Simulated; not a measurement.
# The InAs/GaSb superlattice along [001]: levels across the interface, part 2 of 3

Wanted: how the levels line up in the InAs/GaSb superlattice along [001]. Spin–orbit coupling is left out of the bands throughout.

DFT, LDA, plane-wave PAW, default files, scalar-relativistic.

So far: Starting point; Relaxation.

### Step 3. Bands by layer

The main run: states along the in-plane path, weighed by the side they lie on, with the projected DOS and the planar potential.

input.yaml

```yaml
crystal:
  lattice:
    - [4.2680965312, 0.0, 0.0]
    - [0.0, 4.2680965312, 0.0]
    - [0.0, 0.0, 24.1513963478]
  atoms:
    - { symbol: In, position: [0.0, 0.0, 0.0017956337] }
    - { symbol: As, position: [0.5, 0.0, 0.0638323353] }
    - { symbol: In, position: [0.5, 0.5, 0.1264496068] }
    - { symbol: As, position: [0.0, 0.5, 0.1885203548] }
    - { symbol: In, position: [0.0, 0.0, 0.2509156051] }
    - { symbol: As, position: [0.5, 0.0, 0.3130614096] }
    - { symbol: In, position: [0.5, 0.5, 0.3752675593] }
    - { symbol: As, position: [0.0, 0.5, 0.4380164168] }
    - { symbol: Ga, position: [0.0, 0.0, 0.4916988858] }
    - { symbol: Sb, position: [0.5, 0.0, 0.5542615421] }
    - { symbol: Ga, position: [0.5, 0.5, 0.6167213926] }
    - { symbol: Sb, position: [0.0, 0.5, 0.6793589827] }
    - { symbol: Ga, position: [0.0, 0.0, 0.742072868] }
    - { symbol: Sb, position: [0.5, 0.0, 0.8046310383] }
    - { symbol: Ga, position: [0.5, 0.5, 0.8675799672] }
    - { symbol: Sb, position: [0.0, 0.5, 0.9295611955] }
kpoints:
  mp_grid: { grid: [6, 6, 1] }
scf:
  occupations: { method: fermi_dirac, width: 0.02 }
  n_extra_bands: 22
hamiltonian:
  xc: lda
  pseudopotentials: { kind: paw }
output:
  forces: true
  stress: true
  write_potential: true
  volumetric_format: []
  dos:
    projected: true
    de: 0.05
    e_range: [-30, 12]
    nscf_kmesh: { grid: [10, 10, 2] }
    method: { smearing: { sigma: 0.1, scheme: gaussian } }
  eigenstates:
    kpoints:
      - [0.5, 0.5, 0.0]
      - [0.46428571, 0.46428571, 0.0]
      - [0.42857143, 0.42857143, 0.0]
      - [0.39285714, 0.39285714, 0.0]
      - [0.35714286, 0.35714286, 0.0]
      - [0.32142857, 0.32142857, 0.0]
      # [... 26 more points ...]
      - [0.5, 0.4, 0.0]
      - [0.5, 0.45, 0.0]
    e_range: [-8.0, 6.0]
    unfold:
      supercell_matrix: [[1, 0, 0], [0, 1, 0], [0, 0, 1]]
      layers: { axis: 3, edges: [0.12486, 0.30648, 0.62311, 0.80648] }
```

The run is started by

```sh
$ dft run input.yaml --threads 4 --pin off --max-ram 11264MiB --backend cpu --events-out ev --progress --plain --runs-dir out
```

Numbers of over 12 decimals in the logs are rounded to 6 here.

What it wrote:

```text
[...]
Crystal: 16 atoms, lattice volume = 439.957 Å³
Basis set: ecut = 420 eV, 8553 PW (Γ)
Bands: 134, of which v1, the nominal top of the filled ones, is band 112 counted from 1 (111 counted from 0)
Symmetry: 4 space group operations
[...]
k-points: 16 of 36
[...]
SCF iter   1: F=—  HF=-81097.074969 eV  |F-HF|=—  |Δ(HF+E_count)|=         —  Δρ=6.61e-3  dr2=1.34e-1  ethr=1.77e-3  ⟨swp⟩=6.1  Hψ=8741  notcnv=0  defer=9
[...]
SCF iter   8: F=-81097.031557 eV  HF=-81097.031557 eV  |F-HF|=3.58e-8  |Δ(HF+E_count)|=   4.16e-8  Δρ=2.35e-6  dr2=4.89e-8  ethr=4.46e-11  ⟨swp⟩=13.0  Hψ=16332  notcnv=0
SCF 1 converged in 8 iterations: F = -81097.031557 eV  dr2 = 4.89e-8
[...]
NSCF: frozen V_eff on 72 k-points
[...]
SCF converged after 8 iterations
Free energy (F): -81097.031557 eV
[...]
Internal energy: -81097.030446 eV  (E = F + TS)
E sigma→0 (E₀):  -81097.031001 eV
Entropy (-TS):   -0.001111 eV (-0.069 meV/atom)
Fermi energy:    7.904959 eV
[...]
--- Forces (eV/Å), atoms counted from 1 ---
  atom   1  In     0.00000000     0.00000000    -0.00329423
  atom   2  As     0.00000000     0.00000000     0.00189863
  atom   3  In     0.00000000     0.00000000    -0.00141169
  atom   4  As     0.00000000     0.00000000     0.00128794
  atom   5  In     0.00000000     0.00000000    -0.00395032
  atom   6  As     0.00000000     0.00000000    -0.00059898
  atom   7  In     0.00000000     0.00000000    -0.00015776
  atom   8  As     0.00000000     0.00000000     0.00207068
  atom   9  Ga     0.00000000     0.00000000    -0.00552042
  atom  10  Sb     0.00000000     0.00000000     0.00257601
  atom  11  Ga     0.00000000     0.00000000    -0.00166955
  atom  12  Sb     0.00000000     0.00000000     0.00399182
  atom  13  Ga     0.00000000     0.00000000    -0.00048183
  atom  14  Sb     0.00000000     0.00000000     0.00043176
  atom  15  Ga     0.00000000     0.00000000     0.00090640
  atom  16  Sb     0.00000000     0.00000000     0.00391505
  max |Σ_I F_I| component: 6.50e-6 eV/Å
--- Stress (GPa, compression-positive) ---
        0.269471       0.000000       0.000000
        0.000000      -0.041249       0.000000
        0.000000       0.000000       0.009920
  P = ⅓ Tr σ = 0.0794 GPa (0.794 kbar)
--- Band table (eV; the first three rows and the last of 16) ---
  k-point 0: bands = [... 108 lower, 7.1826, 7.5398, 7.7385, 7.8279, 7.9398, 8.7592, 8.8017, 8.9497, ... 18 higher]
  k-point 1: bands = [... 108 lower, 7.1535, 7.2447, 7.3401, 7.7098, 8.8105, 8.9586, 9.1227, 9.2153, ... 18 higher]
  k-point 2: bands = [... 108 lower, 6.6912, 6.9468, 7.0429, 7.3056, 8.7031, 8.7425, 9.0369, 9.0622, ... 18 higher]
  k-point 15: bands = [... 108 lower, 5.2360, 5.2390, 5.2401, 5.2506, 9.0019, 9.0200, 9.0256, 9.0618, ... 18 higher]
```

Elapsed: 1.8 min, on 4 threads of Intel Xeon 6975P-C (Granite Rapids), shared host; peak memory 3.2 GiB.

Reading the cycles: dr2 is the Hartree energy of the density residual (eV), the measure of convergence; HF is the Harris–Foulkes estimate of the energy, which meets the free energy F at convergence.

Numbers from this step:

* pressure: 0.07938 GPa
* zero of energy: valence-band maximum
* share of occupied states in no projected shell: 0.0016 of the occupied states in the window

A(k,E), total over k along the path and E. Zero: top of the filled bands on the mesh.

Ten even steps from '_' (0.2 eV⁻¹) to '@' (12.4 eV⁻¹), each cell a mean:
```
::::..::..__::::==----==--::::::----++****************++======::::::::
__..--::..::::::==**==----------==++**--::..........--==--::--++--..__
..::::--++====++--++**++============::____________..::::----::::----..
##++====++++++======++++====--====--::::::::::::::::::::--==--::::==##
::--====--::....::::--==++++++++==----==----::::------======++++++--::
----::::......______..::--======------::::--::::::..::..____..::------
________________________..::::::::....::::::::::..::__________________
______________________....::--::::..........__....____________________
__________________::::--============----::::........__________________
____________..::====--------------::----======++++==--..______________
________..::====--------==========----==++****++==++**++==::__________
....::--****==------::====++++++========----::--==--==++++**++--::....
##%%@@##==----::::==++++**++++++**==--::....::::::--==++++==++%%@@%%##
@@%%++====----====++++==::......::==----::::....::::::--++****++**%%@@
::::--====----------::______..____..::::::....____________..::----::::
__________....::::..__..............__::....__________________________
__________..::::........__________....__......________________________
________::::::::::..__________________::....::..::::::......__________
::::--------::::........................::------==============--::::::
--------::::::........______________....::::--------------======------
----::::....________________________________________________..::------
______________________________________________________________________
```
Columns: k along the path (Å⁻¹) from 0 to 2.51; rows upwards: E (eV) from -7.65 to 4.03.

A(k,E), InAs middle over k along the path and E. Zero: top of the filled bands on the mesh.

Values in eV⁻¹, 12 rows by 16 columns, each cell a mean:
```
0.51 0.54 0.42 0.76 1.00 0.86 0.72 0.83 1.19 0.81 0.59 0.66 1.06 0.90 0.85 0.52
0.99 1.01 1.25 1.12 1.20 1.11 0.77 0.92 0.51 0.26 0.28 0.32 0.61 0.94 0.76 0.97
0.81 0.78 0.51 0.41 0.57 1.03 1.33 1.10 0.80 0.72 0.63 0.67 0.70 0.69 0.97 0.84
0.25 0.18 0.12 0.09 0.12 0.30 0.42 0.40 0.39 0.40 0.40 0.32 0.15 0.10 0.15 0.25
0.07 0.07 0.08 0.13 0.35 0.65 0.89 0.78 0.61 0.36 0.24 0.21 0.11 0.07 0.07 0.07
0.10 0.14 0.38 0.82 0.91 0.89 0.89 0.84 0.88 1.24 1.44 1.36 0.84 0.32 0.13 0.10
0.93 1.26 1.21 0.88 0.88 1.18 1.34 1.22 0.90 0.67 0.67 0.82 1.24 1.30 1.28 0.94
1.63 1.21 0.97 0.95 0.97 0.60 0.32 0.49 0.73 0.51 0.38 0.36 0.52 1.00 1.20 1.62
0.18 0.23 0.33 0.51 0.37 0.38 0.37 0.38 0.38 0.44 0.20 0.11 0.11 0.14 0.18 0.17
0.19 0.36 0.65 0.53 0.41 0.30 0.31 0.30 0.41 0.53 0.63 0.63 0.63 0.50 0.28 0.19
1.12 0.97 0.63 0.43 0.35 0.26 0.22 0.25 0.36 0.53 0.74 0.81 0.81 0.92 1.09 1.13
0.11 0.09 0.06 0.05 0.05 0.05 0.05 0.05 0.05 0.05 0.07 0.07 0.07 0.07 0.09 0.11
```
Columns: k along the path (Å⁻¹) from 0 to 2.51; rows upwards: E (eV) from -7.65 to 4.03.

A(k,E), GaSb middle over k along the path and E. Zero: top of the filled bands on the mesh.

Ten even steps from '0' (0.05 eV⁻¹) to '9' (2.23 eV⁻¹), each cell a mean:
```
22111012544322222347789998864443222
01310222575433334684321112453224210
12234445356655555520000111223322321
64344453336543333311111111223431146
23443312223664445444432333334556532
44322110000246554432222221110113444
00000000000012322111111111000000000
00000000000123432111100010000000000
00000000123344444433221110000000000
00000012443233232233445675210000000
00001244323343434334566446754210000
11246643322445554544321222355663211
77874332245565556331112222345457987
98543334455411112433211112224665689
23444443331000000022211000000123332
00001112210111111102110000000000000
00000021011100000110111000000000000
00000211110000000001112111110000000
00013221111111111111122344443210000
12443222111110001112334544455676321
66432211100000000000000000000113566
11000000000000000000000000000000001
```
Columns: k along the path (Å⁻¹) from 0 to 2.51; rows upwards: E (eV) from -7.65 to 4.03.

Peaks of A(k,E) at the labelled points: for each region the eleven nearest the zero at most, each over 6 % of that point's highest, less those above the energy where the solved bands run out; weight and spread sum the levels within three half widths or 0.3 eV, so near peaks share levels. Peaks of the spectral function, the first 40 of 74 rows:

| point | weight on | E (eV) | A (1/eV) | weight near the peak | rms spread of levels (eV) |
| --- | --- | --- | --- | --- | --- |
| M | total | -6.87 | 6.395 | 4 | 0.061 |
| M | total | -6.15 | 6.423 | 4 | 0.061 |
| M | total | -2.99 | 15.84 | 16 | 0.247 |
| M | total | 1.17 | 6.871 | 4 | 0.022 |
| M | total | 2.19 | 11.27 | 8 | 0.092 |
| M | total | 3.91 | 4.834 | 4 | 0.149 |
| M | InAs middle | -6.17 | 2.261 | 1.453 | 0.039 |
| M | InAs middle | -2.99 | 3.117 | 2.898 | 0.224 |
| M | InAs middle | 1.17 | 0.938 | 0.525 | 0.02 |
| M | InAs middle | 2.25 | 2.104 | 1.634 | 0.106 |
| M | InAs middle | 3.91 | 0.909 | 0.733 | 0.148 |
| M | GaSb middle | -6.85 | 2.259 | 1.447 | 0.035 |
| M | GaSb middle | -2.99 | 2.732 | 2.943 | 0.265 |
| M | GaSb middle | 1.19 | 1.58 | 0.945 | 0.022 |
| M | GaSb middle | 2.17 | 1.839 | 1.278 | 0.09 |
| Γ | total | -4.07 | 3.543 | 2 | 0.011 |
| Γ | total | -2.37 | 9.679 | 8 | 0.195 |
| Γ | total | -1.71 | 7.859 | 6 | 0.235 |
| Γ | total | -0.73 | 7.356 | 5 | 0.172 |
| Γ | total | -0.07 | 5.793 | 4 | 0.147 |
| Γ | total | 1.05 | 6.107 | 6 | 0.231 |
| Γ | total | 1.49 | 6.602 | 10 | 0.391 |
| Γ | total | 1.91 | 6.717 | 7 | 0.306 |
| Γ | total | 2.75 | 5.952 | 6 | 0.268 |
| Γ | total | 3.13 | 5.544 | 6 | 0.267 |
| Γ | InAs middle | -5.67 | 0.772 | 0.474 | 0.03 |
| Γ | InAs middle | -4.07 | 0.706 | 0.402 | 0.011 |
| Γ | InAs middle | -2.39 | 1.9 | 1.505 | 0.171 |
| Γ | InAs middle | -1.71 | 1.368 | 1.068 | 0.239 |
| Γ | InAs middle | -0.77 | 1.599 | 1.055 | 0.164 |
| Γ | InAs middle | -0.15 | 0.854 | 0.638 | 0.244 |
| Γ | InAs middle | 1.53 | 1.457 | 1.83 | 0.29 |
| Γ | InAs middle | 1.89 | 1.69 | 1.738 | 0.289 |
| Γ | InAs middle | 2.41 | 0.819 | 1.33 | 0.346 |
| Γ | InAs middle | 3.33 | 0.808 | 0.66 | 0.238 |
| Γ | GaSb middle | -5.69 | 0.444 | 0.261 | 0.042 |
| Γ | GaSb middle | -4.07 | 0.586 | 0.329 | 0.011 |
| Γ | GaSb middle | -2.35 | 2.023 | 1.462 | 0.148 |
| Γ | GaSb middle | -1.71 | 1.382 | 1.03 | 0.236 |
| Γ | GaSb middle | -0.71 | 1.217 | 0.96 | 0.246 |

The DOS has structure finer than the step of the table below, so its rows give means over 1 eV, whole bins alone (the curve runs from -29.9 to 3.81 eV). Peaks (eV: height): total -28.6: 172, -15.1: 183, -14.6: 129; As 4p -5.9: 4.07, -1.8: 4.74, 2.2: 2.09, 3.5: 1.41; Sb 5p -3.5: 3.00, -2.5: 3.96, -1.6: 3.81, -1.2: 3.52; Ga 4p -3.5: 2.23, -2.5: 2.59, 2.7: 2.04, 3.6: 4.42; In 5p -3.4: 1.94, -2.5: 2.21, 2.0: 2.26, 3.6: 3.52.

Table of DOS by E, zero at the top of the filled bands on the mesh; means over each step; 7 of 12 lines; values in states/eV/cell:

| E (eV) | total | As 4p | Sb 5p | Ga 4p | In 5p | As 4s | Sb 5s |
| --- | --- | --- | --- | --- | --- | --- | --- |
| -29 | 34.2 | 7.9e-5 | 6.6e-4 | 0.0317 | 0.00281 | 1.2e-5 | 7.8e-5 |
| -28 | 5.81 | 1.8e-5 | 8.6e-5 | 0.00413 | 0.00119 | 0 | 1.1e-5 |
| -27 | 0 | 0 | 0 | 0 | 0 | 0 | 0 |
| -26 | 0 | 0 | 0 | 0 | 0 | 0 | 0 |
| -25 | 0 | 0 | 0 | 0 | 0 | 0 | 0 |
| -24 | 0 | 0 | 0 | 0 | 0 | 0 | 0 |
| -23 | 0 | 0 | 0 | 0 | 0 | 0 | 0 |
| -22 | 0 | 0 | 0 | 0 | 0 | 0 | 0 |
| -21 | 0 | 0 | 0 | 0 | 0 | 0 | 0 |
| -20 | 0 | 0 | 0 | 0 | 0 | 0 | 0 |
| -19 | 0 | 0 | 0 | 0 | 0 | 0 | 0 |
| -18 | 0 | 0 | 0 | 0 | 0 | 0 | 0 |
| -17 | 0 | 0 | 0 | 0 | 0 | 0 | 0 |
| -16 | 0 | 0 | 0 | 0 | 0 | 0 | 0 |
| -15 | 68.2 | 0.155 | 0.0957 | 0.0217 | 0.0604 | 0.383 | 0.110 |
| -14 | 11.8 | 0.0393 | 0.00397 | 8.5e-4 | 0.00267 | 0.00487 | 0.00173 |
| -13 | 0 | 0 | 0 | 0 | 0 | 0 | 0 |
| -12 | 1.23 | 0.0206 | 0.00893 | 0.0381 | 0.114 | 0.618 | 0.0809 |
| -11 | 6.28 | 0.0879 | 0.0874 | 0.350 | 0.829 | 2.94 | 0.745 |
| -10 | 6.24 | 0.0355 | 0.161 | 0.820 | 0.529 | 1.42 | 2.30 |
| -9 | 2.25 | 0.0105 | 0.0322 | 0.508 | 0.0823 | 0.0386 | 1.40 |
| -8 | 0 | 0 | 0 | 0 | 0 | 0 | 0 |
| -7 | 1.78 | 0.126 | 0.567 | 0.0505 | 0.0134 | 0.0159 | 0.0495 |
| -6 | 8.53 | 2.09 | 1.47 | 0.435 | 0.302 | 0.173 | 0.353 |
| -5 | 3.20 | 0.819 | 0.515 | 0.169 | 0.133 | 0.191 | 0.223 |
| -4 | 3.41 | 0.863 | 0.843 | 0.563 | 0.340 | 0.129 | 0.144 |
| -3 | 10.9 | 3.45 | 2.85 | 2.00 | 1.80 | 0.110 | 0.143 |
| -2 | 12.5 | 4.39 | 3.59 | 2.13 | 1.79 | 0.0695 | 0.0946 |
| -1 | 6.81 | 2.35 | 2.42 | 1.07 | 0.729 | 0.0210 | 0.0323 |
| 0 | 0.899 | 0.222 | 0.424 | 0.0949 | 0.0826 | 0.0131 | 0.00988 |
| 1 | 3.70 | 0.403 | 0.593 | 0.537 | 0.536 | 0.299 | 0.228 |
| 2 | 11.2 | 1.49 | 1.82 | 1.58 | 1.80 | 0.601 | 0.610 |
| 3 | 7.95 | 1.09 | 1.03 | 1.81 | 1.41 | 0.243 | 0.416 |

Simulated valence spectra by photon energy, shown to 13 eV, since a deeper line would dwarf them at some energies; the 100 % can be that line's tail at the edge; this run's widths, added to any smearing of the DOS itself: Gaussian 0.2 eV, Lorentzian 0.05 eV plus 0.05 an eV of depth. Intensity against binding energy, zero at the top of the filled bands on the mesh; values in % of the maximum within 13 eV:

| binding energy (eV) | 21.2 eV | 60 eV | 900 eV | 1486.7 eV | 5414.7 eV |
| --- | --- | --- | --- | --- | --- |
| -1.0 | 0.837 | 2.11 | 2.28 | 2.50 | 1.69 |
| -0.5 | 1.30 | 2.26 | 2.61 | 2.92 | 2.13 |
| 0.0 | 7.33 | 2.96 | 5.48 | 7.03 | 7.34 |
| 0.5 | 26.3 | 4.98 | 14.4 | 19.6 | 22.1 |
| 1.0 | 58.3 | 8.11 | 29.3 | 40.5 | 46.1 |
| 1.5 | 89.1 | 10.9 | 43.9 | 60.9 | 69.4 |
| 2.0 | 95.7 | 11.4 | 47.6 | 66.1 | 75.8 |
| 2.5 | 98.5 | 11.6 | 49.6 | 69.2 | 80.5 |
| 3.0 | 74.9 | 9.99 | 40.1 | 55.8 | 66.0 |
| 3.5 | 61.6 | 9.15 | 34.4 | 47.8 | 57.2 |
| 4.0 | 16.6 | 5.94 | 14.7 | 19.7 | 24.4 |
| 4.5 | 13.4 | 6.29 | 14.8 | 19.9 | 25.8 |
| 5.0 | 18.1 | 7.49 | 19.6 | 26.9 | 36.4 |
| 5.5 | 27.9 | 9.15 | 27.7 | 38.7 | 54.2 |
| 6.0 | 41.8 | 11.3 | 39.3 | 55.6 | 80.1 |
| 6.5 | 25.5 | 10.4 | 29.8 | 41.9 | 60.0 |
| 7.0 | 7.30 | 7.95 | 13.7 | 17.4 | 20.4 |
| 7.5 | 2.48 | 7.92 | 10.1 | 11.4 | 10.2 |
| 8.0 | 1.58 | 8.87 | 10.7 | 11.9 | 10.0 |
| 8.5 | 1.56 | 10.4 | 13.3 | 15.0 | 14.2 |
| 9.0 | 3.10 | 13.6 | 21.9 | 27.0 | 34.0 |
| 9.5 | 5.83 | 18.5 | 35.5 | 46.1 | 65.7 |
| 10.0 | 6.39 | 24.7 | 44.8 | 58.1 | 79.3 |
| 10.5 | 6.84 | 34.9 | 59.1 | 76.5 | 99.5 |
| 11.0 | 4.76 | 36.1 | 55.9 | 69.8 | 83.6 |
| 11.5 | - | 37.5 | 49.7 | 57.7 | 57.0 |
| 12.0 | - | 45.5 | 51.9 | 55.4 | 39.7 |
| 12.5 | - | 64.1 | 66.5 | 67.3 | 34.6 |

Maxima picked by a test of local sharpness, so broad peaks and shoulders can be missing; peaks within 0.45 eV of a curve's cut are left out. Valence peaks, by row:

| photon energy (eV) | binding energy (eV) | height (% of the maximum within 13 eV) | main shell | its share (%) |
| --- | --- | --- | --- | --- |
| 21.2 | 10.46 | 6.871 | In 5p | 40.66 |
| 21.2 | 5.962 | 42.28 | As 4p | 66.82 |
| 21.2 | 2.412 | 100 | As 4p | 52.67 |
| 21.2 | 1.762 | 98.52 | As 4p | 53.95 |
| 60 | 28.61 | 1310 | Sb 4d | 99.88 |
| 60 | 14.61 | 1480 | In 4d | 87.71 |
| 60 | 6.012 | 11.29 | In 4d | 34.31 |
| 60 | 1.762 | 11.85 | In 4d | 33.27 |
| 900 | 28.61 | 817.2 | Sb 4d | 99.77 |
| 900 | 14.71 | 1447 | In 4d | 66.72 |
| 900 | 10.61 | 60.08 | In 4d | 33.83 |
| 900 | 5.962 | 39.44 | As 4p | 27.97 |
| 900 | 2.412 | 50.11 | As 4p | 41.03 |
| 900 | 1.762 | 48.82 | As 4p | 42.5 |
| 1487 | 28.61 | 929.2 | Sb 4d | 99.81 |
| 1487 | 14.66 | 1434 | In 4d | 77.76 |
| 1487 | 10.61 | 77.41 | As 4s | 37.46 |
| 1487 | 5.962 | 55.82 | As 4p | 26.41 |
| 1487 | 2.412 | 69.81 | As 4p | 39.37 |
| 1487 | 1.762 | 67.79 | As 4p | 40.91 |
| 5415 | 28.61 | 475.5 | Sb 4d | 99.83 |
| 5415 | 14.61 | 609.3 | In 4d | 89.32 |
| 5415 | 10.56 | 100 | As 4s | 51.9 |
| 5415 | 5.962 | 80.33 | In 5s | 35.09 |
| 5415 | 2.462 | 81.06 | Sb 5p | 39.58 |
| 5415 | 1.762 | 77.63 | Sb 5p | 41.7 |

From the top of the filled bands on the mesh. The planar mean, electrostatic potential by z:

| z (Å) | planar mean, electrostatic potential (eV) |
| --- | --- |
| 0.0 | -4.51 |
| 0.5 | -3.48 |
| 1.0 | -1.72 |
| 1.5 | -0.0494 |
| 2.0 | -1.31 |
| 2.5 | -3.04 |
| 3.0 | -4.48 |
| 3.5 | -3.48 |
| 4.0 | -1.73 |
| 4.5 | -0.0495 |
| 5.0 | -1.26 |
| 5.5 | -3.01 |
| 6.0 | -4.44 |
| 6.5 | -3.47 |
| 7.0 | -1.73 |
| 7.5 | -0.0525 |
| 8.0 | -1.23 |
| 8.5 | -3.00 |
| 9.0 | -4.42 |
| 9.5 | -3.46 |
| 10.0 | -1.78 |
| 10.5 | -0.210 |
| 11.0 | -1.60 |
| 11.5 | -2.29 |
| 12.0 | -1.98 |
| 12.5 | -2.29 |
| 13.0 | -3.09 |
| 13.5 | -3.42 |
| 14.0 | -2.71 |
| 14.5 | -2.04 |
| 15.0 | -2.00 |
| 15.5 | -2.28 |
| 16.0 | -3.07 |
| 16.5 | -3.45 |
| 17.0 | -2.74 |
| 17.5 | -2.06 |
| 18.0 | -2.02 |
| 18.5 | -2.26 |
| 19.0 | -3.04 |
| 19.5 | -3.48 |
| 20.0 | -2.77 |
| 20.5 | -2.06 |
| 21.0 | -2.02 |
| 21.5 | -2.26 |
| 22.0 | -2.96 |
| 22.5 | -3.35 |
| 23.0 | -2.43 |
| 23.5 | -2.14 |
| 24.0 | -4.28 |

(Part 2 of 3 ends here.)

[Logs are printed without paths, hosts, clocks, repeated set-up lines and the standing remarks that a program may print on its own settings, such as how far it seeks lower states.]

[Hosts, paths, dates, database ids (printed as entryN), source tags and the programs' standing remarks are cut or masked in the printed files.]

[Maps of the electrostatic potential energy from the program leave out the sawtooth potential of an applied field or a dipole correction, so their vacuum need not be flat; work functions include it.]
